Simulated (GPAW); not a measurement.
# Angle-resolved view of bilayer GeS

Wanted: the bands by layer, the work function or ionisation potential, and valence spectra of bilayer GeS.

Method: DFT, PBEsol, PAW datasets of GPAW, plane waves, scalar-relativistic, in GPAW 26.7.0.

### Step 1. The starting structure

It takes space group Pnma (No. 62, orthorhombic). The conventional cell has a = 10.481 Å, b = 3.646 Å, c = 4.299 Å, α = 90.00°, β = 90.00°, γ = 90.00°. Ge has 3 S at 2.44 to 2.45 Å nearest. Nearest to S lie 3 Ge at 2.44 to 2.45 Å. Farther neighbours and most contacts between anions are not listed.

Coordinates:

```cif
data_structure
_symmetry_space_group_name_H-M 'P 1'
_symmetry_Int_Tables_number 1
_cell_length_a 10.4810
_cell_length_b 3.6460
_cell_length_c 4.2990
_cell_angle_alpha 90.000
_cell_angle_beta 90.000
_cell_angle_gamma 90.000
_cell_volume 164.28
loop_
_atom_site_label
_atom_site_type_symbol
_atom_site_fract_x
_atom_site_fract_y
_atom_site_fract_z
_atom_site_occupancy
Ge1 Ge 0.87790 0.75000 0.87230 1
Ge2 Ge 0.62210 0.25000 0.37230 1
Ge3 Ge 0.37790 0.75000 0.62770 1
Ge4 Ge 0.12210 0.25000 0.12770 1
S5 S 0.15050 0.75000 0.49770 1
S6 S 0.34950 0.25000 0.99770 1
S7 S 0.65050 0.75000 0.00230 1
S8 S 0.84950 0.25000 0.50230 1
```

### Step 2. The crystal that the slab is cut from

The crystal itself, as given and without relaxation, is the reference for what the surface changes.

run.py

```python
import json
import numpy as np
from ase import Atoms
from ase.parallel import paropen
from gpaw import GPAW, PW, FermiDirac, Mixer, MixerDif, setup_paths

setup_paths.insert(0, '.')
atoms = Atoms(['Ge', 'Ge', 'Ge', 'Ge', 'S', 'S', 'S', 'S'],
              cell=[[10.481, 0.0, 0.0], [0.0, 3.646, 0.0], [0.0, 0.0, 4.299]],
              scaled_positions=[[0.8779, 0.75, 0.8723], [0.6221, 0.25, 0.3723], [0.3779, 0.75, 0.6277], [0.1221, 0.25, 0.1277], [0.1505, 0.75, 0.4977], [0.3495, 0.25, 0.9977], [0.6505, 0.75, 0.0023], [0.8495, 0.25, 0.5023]],
              pbc=(True, True, True))
params = dict(mode=PW(420),
              xc='PBEsol',
              kpts={'size': (4, 8, 6), 'gamma': True},
              occupations=FermiDirac(0.02),
              nbands=-12,
              maxiter=200,
              txt='gs.txt')
atoms.calc = calc = GPAW(**params)
atoms.get_potential_energy()
ef = calc.get_fermi_level()
nk, ns = len(calc.get_ibz_k_points()), calc.get_number_of_spins()
out = dict(free=atoms.get_potential_energy(force_consistent=True), ef=ef, nel=calc.get_number_of_electrons(), cell=atoms.cell[:], frac=atoms.get_scaled_positions(wrap=False),
           eig=[[calc.get_eigenvalues(k, s) for k in range(nk)] for s in range(ns)], forces=atoms.get_forces(apply_constraint=False))
out['site_potential'] = calc.get_atomic_electrostatic_potentials()
dense = calc.fixed_density(kpts={'size': (4, 10, 8), 'gamma': True}, txt='dos.txt')
out['eig_dense'] = [[dense.get_eigenvalues(k, s) for k in range(len(dense.get_ibz_k_points()))] for s in range(ns)]
dos = dense.dos(shift_fermi_level=False)
e = ef + np.arange(-30, 12, 0.05)
out['e'], out['dos'] = e - ef, dos.raw_dos(e, width=0.1)
with paropen('out.json', 'w') as f:
    json.dump(out, f, default=lambda a: a.tolist())
```

Started as:

```console
> gpaw-setup -f PBEsol Ge > setup.log
> gpaw-setup -f PBEsol S > setup.log
> OMP_NUM_THREADS=1 mpirun -n 4 gpaw python run.py > run.log
```

Numbers of over 12 decimals in the logs are rounded to 6 here.

Log:

```text
__  _  _
 | _ |_)|_||  |
 |__||  | ||/\| - 26.7.0

units:  Angstrom and eV
cores:  4
OpenMP: True

Versions:

Paths:

Git-hashes:

OMP_NUM_THREADS: 1

Environment variables:
  GPAW_CPUPY:          False
  GPAW_DEBUG:          False
  GPAW_MPI_BACKEND:    cgpaw
  GPAW_MPI_OPTIONS:    None
  GPAW_NO_C_EXTENSION: False
  GPAW_NO_GPU_MPI:     False
  GPAW_TRACE:          False
  GPAW_USE_GPUS:       False

Input parameters:
  mode=PW(ecut=420.0),
  kpts=MonkhorstPack(size=(4, 8, 6), gamma=True),
  maxiter=200,
  nbands=-12,
  occupations=Occupations(name='fermi-dirac', width=0.02, fixmagmom=False),
  xc=XC(name='PBEsol')

Diagonalizing LCAO Hamiltonian
Converting LCAO to pw mode
   .-------------------------.
  /|                     Ge  |
 * |       SGe               |
 | |  S                      |
 | |                    S    |
 | .--------------Ge---------.
 |/  Ge                     /
 *-------------------------*

Atoms  # Å, Bohr magnetons
|   | symbol |        x |        y |        z |    initial magnetic moments |
|---|--------|----------|----------|----------|-----------------------------|
| 0 |     Ge | 9.201270 | 2.734500 | 3.750018 | ( 0.0000,  0.0000,  0.0000) |
| 1 |     Ge | 6.520230 | 0.911500 | 1.600518 | ( 0.0000,  0.0000,  0.0000) |
| 2 |     Ge | 3.960770 | 2.734500 | 2.698482 | ( 0.0000,  0.0000,  0.0000) |
| 3 |     Ge | 1.279730 | 0.911500 | 0.548982 | ( 0.0000,  0.0000,  0.0000) |
| 4 |      S | 1.577390 | 2.734500 | 2.139612 | ( 0.0000,  0.0000,  0.0000) |
| 5 |      S | 3.663109 | 0.911500 | 4.289112 | ( 0.0000,  0.0000,  0.0000) |
| 6 |      S | 6.817890 | 2.734500 | 0.009888 | ( 0.0000,  0.0000,  0.0000) |
| 7 |      S | 8.903609 | 0.911500 | 2.159388 | ( 0.0000,  0.0000,  0.0000) |

Unit cell  # Å
| periodic |         x |        y |        z |   lengths |    angles |
|----------|-----------|----------|----------|-----------|-----------|
|      yes | 10.481000 | 0.000000 | 0.000000 | 10.481000 | 90.000000 |
|      yes |  0.000000 | 3.646000 | 0.000000 |  3.646000 | 90.000000 |
|      yes |  0.000000 | 0.000000 | 4.299000 |  4.299000 | 90.000000 |

Number of symmetries: 2
Symmetry operations  # r_c * U_cc + t_c -> r_c
|   | kind |            matrix            |
|---|------|------------------------------|
| 0 |  E   |  1, 0, 0,  0, 1, 0,  0, 0, 1 |
| 1 |  i   | -1, 0, 0,  0,-1, 0,  0, 0,-1 |

BZ-sampling:
  Number of BZ points: 192
  Number of IBZ points: 100

  Monkhorst-Pack size: [4, 8, 6]
  Monkhorst-Pack shift: [0.125, 0.0625, 0.083333]

K-points  # in reciprocal-cell coordinates
|     |                                coordinates |     weight |
|-----|--------------------------------------------|------------|
|   0 | (  0.00000000,   0.00000000,   0.00000000) | 0.00520833 |
|   1 | (  0.00000000,   0.00000000,   0.16666667) | 0.01041667 |
|   2 | (  0.00000000,   0.00000000,   0.33333333) | 0.01041667 |
|   3 | (  0.00000000,   0.00000000,   0.50000000) | 0.00520833 |
|   4 | (  0.00000000,   0.12500000,  -0.33333333) | 0.01041667 |
|   5 | (  0.00000000,   0.12500000,  -0.16666667) | 0.01041667 |
|   6 | (  0.00000000,   0.12500000,   0.00000000) | 0.01041667 |
|   7 | (  0.00000000,   0.12500000,   0.16666667) | 0.01041667 |
|   8 | (  0.00000000,   0.12500000,   0.33333333) | 0.01041667 |
|   9 | (  0.00000000,   0.12500000,   0.50000000) | 0.01041667 |
| ... |                                            |            |
|  99 | (  0.50000000,   0.50000000,   0.50000000) | 0.00520833 |

Plane wave coefficients: 3240
Cutoff: 420.0 eV

Spin-components: 1 (collinear spins)
Bands:           32
Projectors:      40
Spin-degeneracy: 2
Datatype:        complex128

  Storage: CPU
  Wave functions: 165_120_000 bytes (41_280_000 per core)
  Projectors: 139_320_000 bytes (34_830_000 per core)

Parallelization:
  kpt:    4
  domain: 1
  band:   1

Density:
  Valence electrons: 40.0
  Components: 1
  Grid points: [50 18 21]
  Charge: 0.0  # |e|

Potential:
  Grid points: [50 18 21]

species:
  Ge:
    name:    Germanium
    Z:       32.0
    valence: 4
    core:    28
    charge:  0.0  # [|e|]
    compensation charges:
      type: gauss
      rc: 0.32  # [Å]
      lmax: 2
    cutoffs:
      filter: 1.77  # [Å]
      core: 3.42  # [Å]
    projectors
    | kind |    occ | energy [eV] | rcut [Å] |
    |------|--------|-------------|----------|
    |   4s |  2.000 |     -11.738 |    1.005 |
    |   4p |  2.000 |      -3.898 |    1.005 |
    |    s |        |      15.473 |    1.005 |
    |    p |        |      23.314 |    1.005 |
    |    d |        |       0.000 |    1.005 |

    Using partial waves for Ge as LCAO basis

  S:
    name:    Sulfur
    Z:       16.0
    valence: 6
    core:    10
    charge:  0.0  # [|e|]
    compensation charges:
      type: gauss
      rc: 0.24  # [Å]
      lmax: 2
    cutoffs:
      filter: 1.77  # [Å]
      core: 1.66  # [Å]
    projectors
    | kind |    occ | energy [eV] | rcut [Å] |
    |------|--------|-------------|----------|
    |   3s |  2.000 |     -17.192 |    0.974 |
    |   3p |  4.000 |      -6.978 |    0.979 |
    |    s |        |      10.020 |    0.974 |
    |    p |        |      20.234 |    0.979 |
    |    d |        |       0.000 |    0.900 |

    Using partial waves for S as LCAO basis

Reference energy: -271583.837072  # eV

eigensolver:
  PPCG
  Converge bands: occupied
  niter=2

density mixing:
  MSR1-Mixer
  Pratt-step length: 0.05
  Maximum mixing coefficient: 0.75
  Old densities: 10
  SVD Regularization: 0.005
  Good broyden scale: 1.0
  Trust region scale: 1.0
  Backstep threshold: 4.0
  History deletion threshold: 6.0
  Fourier metric: weight=20.0, sigma=0.015

occupation numbers:
  Fermi-Dirac:
    width: 0.0200  # eV

poisson solver:
  ecut: 3360.0  # eV

xc functional:
  name: PBEsol with 2 nearest neighbor stencil

Initialization done in: 3.535 s

convergence criteria:
- Maximum [total energy] change in last 3 cyles: 0.0005 eV / valence electron
- Maximum integral of absolute [dens]ity change: 0.0001 electrons / valence electron
- Maximum integral of absolute [eigenst]ate change: 4e-08 eV^2 / valence electron
maximum number of iterations: 200

SCF iterations
|iter     |     time |      energy | eigst |  dens |
|---------|----------|-------------|-------|-------|
|iter:   1|       0s |  -40.184997 | -0.25 |       |
|iter:   2|       3s |  -40.063600 | -2.13 | -1.04 |
|iter:   3|       6s |  -39.548928 | -2.00 | -1.08 |
|iter:   4|      10s |  -39.535551 | -3.10 | -1.62 |
|iter:   5|      13s |  -39.533833c| -3.86 | -2.14 |
|iter:   6|      17s |  -39.533558c| -4.71 | -2.65 |
|iter:   7|      20s |  -39.533571c| -6.32 | -3.32 |
|iter:   8|      24s |  -39.533577c| -6.50 | -3.74 |
|iter:   9|      28s |  -39.533571c| -6.87 | -3.78 |
|iter:  10|      30s |  -39.533571c| -7.67c| -4.84c|

Converged in 10 steps
SCF loop duration: 33.571 s (3.357 s/step)
Energy contributions relative to reference atoms: (reference = -271583.837072)

Energy contributions:
  Kinetic:          47.276337
  Coulomb:         -47.949950
  Zero:              0.158938
  External:          0.000000
  Xc:              -39.018895
  Entropy:          -0.000000
  Spinorbit:         0.000000
  ----------------------------
  Free energy:     -39.533571
  Extrapolated:    -39.533571

dipole moment: (0.001309, 0.000455, 0.000537)  # |e|*Ang

Fermi level: 6.372
Eigenvalues  # (at kpt = [0.000, 0.000, 0.000])
| band index |      eig [eV] | occ [0-2] |
|------------|---------------|-----------|
|          0 |        -8.947 |     2.000 |
|        ... |               |           |
|         12 |         2.171 |     2.000 |
|         13 |         2.555 |     2.000 |
|         14 |         3.468 |     2.000 |
|         15 |         3.619 |     2.000 |
|         16 |         4.024 |     2.000 |
|         17 |         4.849 |     2.000 |
|         18 |         4.852 |     2.000 |
|         19 |         5.704 |     2.000 |
|         20 |         6.744 |     0.000 |
|         21 |         8.166 |     0.000 |
|         22 |         8.353 |     0.000 |
|         23 |         8.656 |     0.000 |
|         24 |         8.781 |     0.000 |
|         25 |         9.000 |     0.000 |
|         26 |         9.624 |     0.000 |
|         27 |        10.368 |     0.000 |
|        ... |               |           |
|         31 |        12.214 |     0.000 |

Gap: 1.040 eV
Transition (v -> c):
  (s=0, k=0, n=19, [0.00, 0.00, 0.00]) -> (s=0, k=0, n=20, [0.00, 0.00, 0.00])
No difference between direct/indirect transitions

Forces  # eV/Ang
|        x |        y |        z |
|----------|----------|----------|
|  0.07018 |  0.00000 |  0.09773 |  # Ge   0
| -0.07019 | -0.00000 |  0.09771 |  # Ge   1
|  0.07019 |  0.00000 | -0.09771 |  # Ge   2
| -0.07018 | -0.00000 | -0.09773 |  # Ge   3
| -0.02869 | -0.00000 |  0.10150 |  # S    4
|  0.02811 |  0.00000 |  0.10147 |  # S    5
| -0.02811 | -0.00000 | -0.10147 |  # S    6
|  0.02869 |  0.00000 | -0.10150 |  # S    7

Force computation time: 0.467  # s

timing:  # [seconds]
  Total:  71.220  # ━━━━━━━━━━━━━━━━━━━━━━━━━━━━━━━━━━━━━━━━━━━━━━━━━━━━━━━━━
  Init:    3.154  # ━━╸
  SCF:    33.571  # ━━━━━━━━━━━━━━━━━━━━━━━━━━━
  Forces:  0.467  # ╸

Max RSS: 398.820  # MiB
```

The job ended after 73 s (4 MPI ranks of Intel Xeon Platinum 8488C (Sapphire Rapids), shared host; 4.9 min of CPU time).

This step gave:

* free energy: -39.53 eV
* Fermi energy: 6.372 eV
* gap from the DOS mesh: 1.040 eV

The DOS has structure finer than the step of the table below, so its rows give means over 0.5 eV, whole bins alone (the curve runs from -15.8 to 3.37 eV). Peaks (eV: height): -12.63: 8.17, -8.03: 5.25, -3.63: 5.88, -3.23: 5.24, -2.83: 6.39, -1.13: 5.97, 3.07: 6.56.

The DOS by E, zero at the valence-band maximum; means over each step:

E (eV), DOS (states/eV/cell) and a bar:
```
    -15.5       0.00 
    -15.0       0.00 
    -14.5       0.92 ####
    -14.0       2.18 ###########
    -13.5       2.63 #############
    -13.0       4.71 #######################
    -12.5       5.46 ###########################
    -12.0       0.11 #
    -11.5       0.00 
    -11.0       0.00 
    -10.5       0.00 
    -10.0       0.00 
     -9.5       0.00 
     -9.0       0.71 ###
     -8.5       4.30 #####################
     -8.0       4.31 #####################
     -7.5       2.73 #############
     -7.0       1.69 ########
     -6.5       0.83 ####
     -6.0       0.96 #####
     -5.5       1.04 #####
     -5.0       3.34 ################
     -4.5       4.15 ####################
     -4.0       5.08 #########################
     -3.5       4.99 ########################
     -3.0       5.07 #########################
     -2.5       5.81 #############################
     -2.0       5.27 ##########################
     -1.5       4.06 ####################
     -1.0       4.99 ########################
     -0.5       3.71 ##################
      0.0       0.96 #####
      0.5       0.00 
      1.0       0.27 #
      1.5       2.12 ##########
      2.0       4.30 #####################
      2.5       5.19 #########################
      3.0       6.12 ##############################
```

(Continued in part 2 of 4.)

[Logs are printed without paths, hosts, clocks, repeated set-up lines and the standing remarks that a program may print on its own settings, such as how far it seeks lower states.]

[Hosts, paths, dates, database ids (printed as entryN), source tags and the programs' standing remarks are cut or masked in the printed files.]

[Maps of the electrostatic potential energy from the unnamed code leave out the sawtooth potential of an applied field or a dipole correction, so their vacuum need not be flat; work functions include it.]
